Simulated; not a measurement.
**The energy per atom of Mg (hcp)**

A reference phase for chemical potentials: Mg (hcp).

Calculated with an electronic-structure code; plane-wave PAW DFT, r2SCAN; relaxation of a reference phase for chemical potentials; PAW set soft_1.

### 1. The starting structure

The structure is hexagonal, space group P6_3/mmc (No. 194). Conventional cell: a = 3.209 Å, b = 3.209 Å, c = 5.210 Å, α = 90.00°, β = 90.00°, γ = 120.00°. Nearest to Mg lie 12 Mg at 3.20 to 3.21 Å.

### 2. Reference phase

Cell and atoms are relaxed together, until forces and stress fall under their thresholds.

File Mg.r2scan/input.yaml:

```yaml
crystal:
  lattice:
    - [3.20927, 0.0, 0.0]
    - [-1.604635, 2.7793093476, 0.0]
    - [0.0, 0.0, 5.21033]
  atoms:
    - { symbol: Mg, position: [0.3333333333, 0.6666666667, 0.25] }
    - { symbol: Mg, position: [0.6666666667, 0.3333333333, 0.75] }
basis:
  ecutwfc: 500
  xc_grid: 2
hamiltonian:
  xc: r2scan
  pseudopotentials: { kind: paw, paw: { folder: soft_1 } }
kpoints:
  mp_grid: { grid: [14, 14, 8] }
scf:
  occupations: { method: fermi_dirac, width: 0.05 }
  max_iter: 150
output:
  forces: true
  stress: true
relax:
  f_tol: 0.01
  max_steps: 60
  cell: {}
checkpoint:
  write: "../Mg.r2scan.run"
  compress: false
  write_wavefunctions: false
  write_every: 100000
```

Launch:

```console
dft run input.yaml --threads 4 --pin off --max-ram 13189MiB --backend cpu --events-out ev --progress --plain --runs-dir out
```

Numbers of over 12 decimals in the logs are rounded to 6 here.

The program printed:

```text
[... repeated set-up lines and file paths are left out, and long positions are rounded to six places ...]
Engine: dft, x86_64-unknown-linux-gnu
Pseudopotentials: kind: paw
Pseudopotential: Mg, paw, valence charge 10, recommended cutoff 500 eV (meta_gga), soft_1/Mg.paw
Functional definition: r2SCAN
  parameter k0 = 0.174
  parameter k1 = 0.065
  parameter a1 = 4.9479
  exchange = r2scan_x(k0 = k0, k1 = k1, a1 = a1)
  correlation = r2scan_c
Crystal: 2 atoms, lattice volume = 46.474 Å³
Basis set: ecut = 500 eV, 1165 PW (Γ), exchange–correlation on 48×48×80 points (8 copies of the dense FFT grid, shifted against one another)
Bands: 14, of which v1, the nominal top of the filled ones, is band 10 counted from 1 (9 counted from 0)
Symmetry: 24 space group operations
Space group: P63/mmc (ITA 194), of the structure as read, at distance tolerance 3.6e-5 Å
k-points: 120 of 1568
Non-local potential: Mg, projectors of the file, l = 0: 3, l = 1: 2, l = 2: 1
PAW form: soft (Blöchl's): semilocal exchange-correlation on the pseudo side does not see the compensation charge
PAW frozen core: Mg, regenerated for the run's functional (the file was generated under x = pbe(κ = 0.804, μ = 0.219515), c = pbe(β = 0.066725))
PAW one-centre angular grid: Mg, 302 points (default); XC on 224 Gauss nodes
Initial density: superposition of atomic densities (chi_scale 0.1, normalization cell)
Initial wavefunctions: pseudopotential atomic-orbital guess
Functional: x = r2scan, c = r2scan; τ floored in thin density (d = 2e-4 eV/Å³)
iter 1 solved again at ethr=5.60e-4 eV; its pass at ethr=3.10e-3 eV (dr2=1.12e-1 eV) is discarded
SCF iter   1: F=—  HF=-3852.705375 eV  |F-HF|=—  |Δ(HF+E_count)|=         —  Δρ=1.46e-2  dr2=1.12e-1  dr2_τ=5.16e-4  ethr=5.60e-4  ⟨swp⟩=1.0  Hψ=11993  notcnv=0
preconditioner: auto → none  [metal: Δε(μ)=0.015 eV  Ē_g=7.421 eV  σ=0.050 eV  W_gap=0.07  n_scr=8 (ndim 8)  ℏωp=10.9 eV  f_vac=0.000  D(μ)=0.65/eV (n_scr^D=2)  sad-step TF]
SCF iter   2: F=—  HF=-3852.794830 eV  |F-HF|=—  |Δ(HF+E_count)|=   8.95e-2  Δρ=1.07e-2  dr2=6.88e-2  dr2_τ=2.33e-4  ethr=5.58e-4  ⟨swp⟩=2.0  Hψ=2400  notcnv=0
SCF iter   3: F=—  HF=-3852.814154 eV  |F-HF|=—  |Δ(HF+E_count)|=   1.93e-2  Δρ=2.22e-3  dr2=8.50e-4  dr2_τ=5.31e-5  ethr=3.44e-4  ⟨swp⟩=2.0  Hψ=2407  notcnv=0
SCF iter   4: F=—  HF=-3852.814025 eV  |F-HF|=—  |Δ(HF+E_count)|=   1.29e-4  Δρ=2.57e-4  dr2=2.04e-5  dr2_τ=1.81e-6  ethr=4.25e-6  ⟨swp⟩=2.0  Hψ=2674  notcnv=0
SCF iter   5: F=—  HF=-3852.814061 eV  |F-HF|=—  |Δ(HF+E_count)|=   3.56e-5  Δρ=4.60e-5  dr2=9.18e-7  dr2_τ=2.08e-8  ethr=1.02e-7  ⟨swp⟩=3.0  Hψ=2945  notcnv=0
SCF iter   6: F=-3852.814061 eV  HF=-3852.814061 eV  |F-HF|=3.20e-8  |Δ(HF+E_count)|=   4.68e-7  Δρ=1.14e-5  dr2=7.73e-8  dr2_τ=1.78e-9  ethr=5.00e-10  ⟨swp⟩=4.8  Hψ=5010  notcnv=0
SCF 1 converged in 6 iterations: F = -3852.814061 eV  dr2 = 7.73e-8
  greatest PAW one-centre occupation: 1.000 electrons in one spin orbital (limit 2), on the Mg atom at site 1 (counted from 0), in its partial waves of l = 0
relax step   1: F+E_penalty+E_count = -3852.81406108 eV  Δ(F+E_penalty+E_count) = +0.000e0 eV  max|allowed force component| = 6.939e-18 eV/Å  Δτ_max = 0.0000 Å  P = -1.036 GPa  Ω = 46.474 Å³  (6 SCF iters, dr2 threshold 1.00e-7 eV, accepted)
[... the SCF cycles and remarks between the steps are left out from here to the last step ...]
relax step   2: F+E_penalty+E_count = -3852.81833549 eV  Δ(F+E_penalty+E_count) = -4.274e-3 eV  max|allowed force component| = 3.932e-17 eV/Å  Δτ_max = 0.0000 Å  P = -0.159 GPa  Ω = 45.390 Å³  energy of the carried Pulay correction = +1.724e-4 eV  (4 SCF iters, dr2 threshold 2.00e-7 eV, accepted)
relax step   3: F+E_penalty+E_count = -3852.81845744 eV  Δ(F+E_penalty+E_count) = -1.219e-4 eV  max|allowed force component| = 4.163e-17 eV/Å  Δτ_max = 0.0000 Å  P = +0.007 GPa  Ω = 45.199 Å³  energy of the carried Pulay correction = +2.035e-4 eV  (3 SCF iters, dr2 threshold 6.46e-8 eV, accepted)
Initial wavefunctions: pseudopotential atomic-orbital guess (no wavefunctions were taken with the density)
iter 1 solved again at ethr=2.63e-8 eV; its pass at ethr=3.10e-3 eV (dr2=5.26e-6 eV) is discarded
SCF iter   1: F=—  HF=-3852.818243 eV  |F-HF|=—  |Δ(HF+E_count)|=         —  Δρ=1.81e-5  dr2=2.05e-8  dr2_τ=1.61e-7  ethr=2.63e-8  ⟨swp⟩=3.4  Hψ=14280  notcnv=0
SCF iter   2: F=—  HF=-3852.818242 eV  |F-HF|=—  |Δ(HF+E_count)|=   2.44e-7  Δρ=8.45e-6  dr2=4.19e-9  dr2_τ=6.32e-10  ethr=1.03e-10  ⟨swp⟩=2.0  Hψ=2891  notcnv=0
SCF iter   3: F=—  HF=-3852.818242 eV  |F-HF|=—  |Δ(HF+E_count)|=   1.46e-8  Δρ=1.50e-6  dr2=1.63e-10  dr2_τ=1.89e-11  ethr=2.10e-11  ⟨swp⟩=2.0  Hψ=2485  notcnv=0
SCF iter   4: F=-3852.818242 eV  HF=-3852.818242 eV  |F-HF|=1.82e-12  |Δ(HF+E_count)|=  5.93e-10  Δρ=5.35e-8  dr2=5.04e-13  dr2_τ=2.94e-13  ethr=1.00e-12  ⟨swp⟩=6.0  Hψ=7009  notcnv=0
SCF 4 converged in 4 iterations: F = -3852.818242 eV  dr2 = 5.04e-13
relax step   4: F+E_penalty+E_count = -3852.81824247 eV  Δ(F+E_penalty+E_count) = +2.150e-4 eV  max|allowed force component| = 4.626e-17 eV/Å  Δτ_max = 0.0000 Å  P = +0.010 GPa  Ω = 45.199 Å³  stress off target by 1.14e-2 GPa  SCF on the basis re-selected at this cell (its energy is not comparable with the rows above)  (4 SCF iters)
basis re-selected at this cell: Δ(F+E_penalty+E_count) = +2.150e-4 eV, ΔP = +0.003 GPa vs the last step (what re-selecting the basis moved, of the pressure what is left beyond the Pulay correction that the steps carried, after the strain that the cell walked [...]
SCF converged after 4 iterations
Free energy (F): -3852.818242 eV
Harris-Foulkes:  -3852.818242 eV  (|F-HF|=1.82e-12)
Internal energy: -3852.813430 eV  (E = F + TS)
E sigma→0 (E₀):  -3852.815836 eV
Entropy (-TS):   -0.004812 eV (-2.406 meV/atom)
Fermi energy:    5.805568 eV
--- Per-component energies (eV) ---
  E_band       = -741.257655
  E_kinetic    = 137.227305
  E_local      = -3418.682607  (includes V_loc(G=0)·N_el)
  E_nonlocal   = 391.494435
  E_hartree    = 1166.047472
  E_xc         = -48.045614
  E_vxc        = -69.214437  (∫ρ·V_xc dr)
  E_paw        = -609.830875  (= ΣΔE_a)
  E_vpaw       = -118.436841  (= ΣTr[D̂ρ^β])
  E_aug_tail   = -0.000045  (compensation charges beyond the density's cutoff)
  E_vtau       = 4.259616  (kinetic-family band-sum trace: ∫τ·v_τ [+ j·A + Jᵃ·Aᵃ] dr)
  E_ewald      = -1470.971085
  E_core_change = -0.052416  (= ΣΔE_core)
  E_smearing   = -0.004812  (= −TS)
  E_closure    = -0.000000  (closes the sum)
  Σ components = -3852.818242   (vs F -3852.818242, Δ=0.00e0)
--- Forces (eV/Å), atoms counted from 1 ---
  atom   1  Mg     0.00000000    -0.00000000     0.00000000
  atom   2  Mg    -0.00000000     0.00000000    -0.00000000
  max |Σ_I F_I| component: 0.00e0 eV/Å
--- Stress (GPa, compression-positive) ---
        0.011449      -0.000000       0.000000
       -0.000000       0.011449       0.000000
        0.000000       0.000000       0.006126
  P = ⅓ Tr σ = 0.0097 GPa (0.097 kbar)
--- Relaxed structure (3 steps of the walk, 3 accepted, 1 SCFs on fresh bases) ---
  F+E_penalty+E_count = -3852.81824247 eV   max|allowed force component| = 4.626e-17 eV/Å   (the final SCF, on the basis selected at the relaxed cell)
  cell:  # Å, volume = 45.1993 Å³
    - [3.179216, 0.0, 0.0]
    - [-1.589608, 2.753282, 0.0]
    - [0.0, 0.0, 5.163700]
  atoms:
    - { symbol: Mg, position: [0.333333, 0.666667, 0.25] }
    - { symbol: Mg, position: [0.666667, 0.333333, 0.75] }
```

Elapsed: 10 s, on 4 threads of Intel Xeon Platinum 8259CL at 2.50GHz (Skylake/Cascade Lake), shared host; peak memory 0.48 GiB; 27 s of CPU time.

Step by step:

```tsv
step	energy less that of the first step (eV)	largest force component (eV/Å)	pressure (GPa)	volume (Å³)
1	0.0000	0.0000	-1.04	46.47
2	-0.0043	0.0000	-0.16	45.39
3	-0.0044	0.0000	0.01	45.20
4*	-0.0042	0.0000	0.01	45.20
```

Relaxation steps marked * repeat the geometry before them on a plane-wave basis chosen anew for their cell, so energy and pressure can jump there.

Forces are held to the 24 operations that the run works with; a distortion that breaks them can't arise in this run.

```tsv
conventional cell, symmetrised	before	after	change
a (Å)	3.209	3.179	-0.9 %
b (Å)	3.209	3.179	-0.9 %
c (Å)	5.210	5.164	-0.9 %
volume (Å³/atom)	23.24	22.60	-2.7 %
```

The relaxed structure:

```xyz
2
Lattice="3.1792 0.0000 0.0000 -1.5896 2.7533 0.0000 0.0000 0.0000 5.1637" Properties=species:S:1:pos:R:3 pbc="T T T"
Mg    0.0000    1.8355    1.2909
Mg    1.5896    0.9178    3.8728
```

This step gave:

* energy per atom on the program's zero: -1926.4079 eV

The relaxation ends with a pressure of 0.01 GPa.

### 3. Summary of results

- volume per atom, start and end: 23.24 and 22.60 Å³
- cell vectors at the end, lengths: 3.179, 3.179, 5.164 Å

In words: The cell shrank by 2.7 % in volume. The energy per atom is on the program's own zero and has a meaning only in differences between runs alike.

[Logs are printed without paths, hosts, clocks, repeated set-up lines and the standing remarks that a program may print on its own settings, such as how far it seeks lower states.]

[Elemental Th, Pa, Ac and Ra were run at their measured lattice, without relaxation.]

[Hosts, paths, dates, database ids (printed as entryN), source tags and the programs' standing remarks are cut or masked in the printed files.]
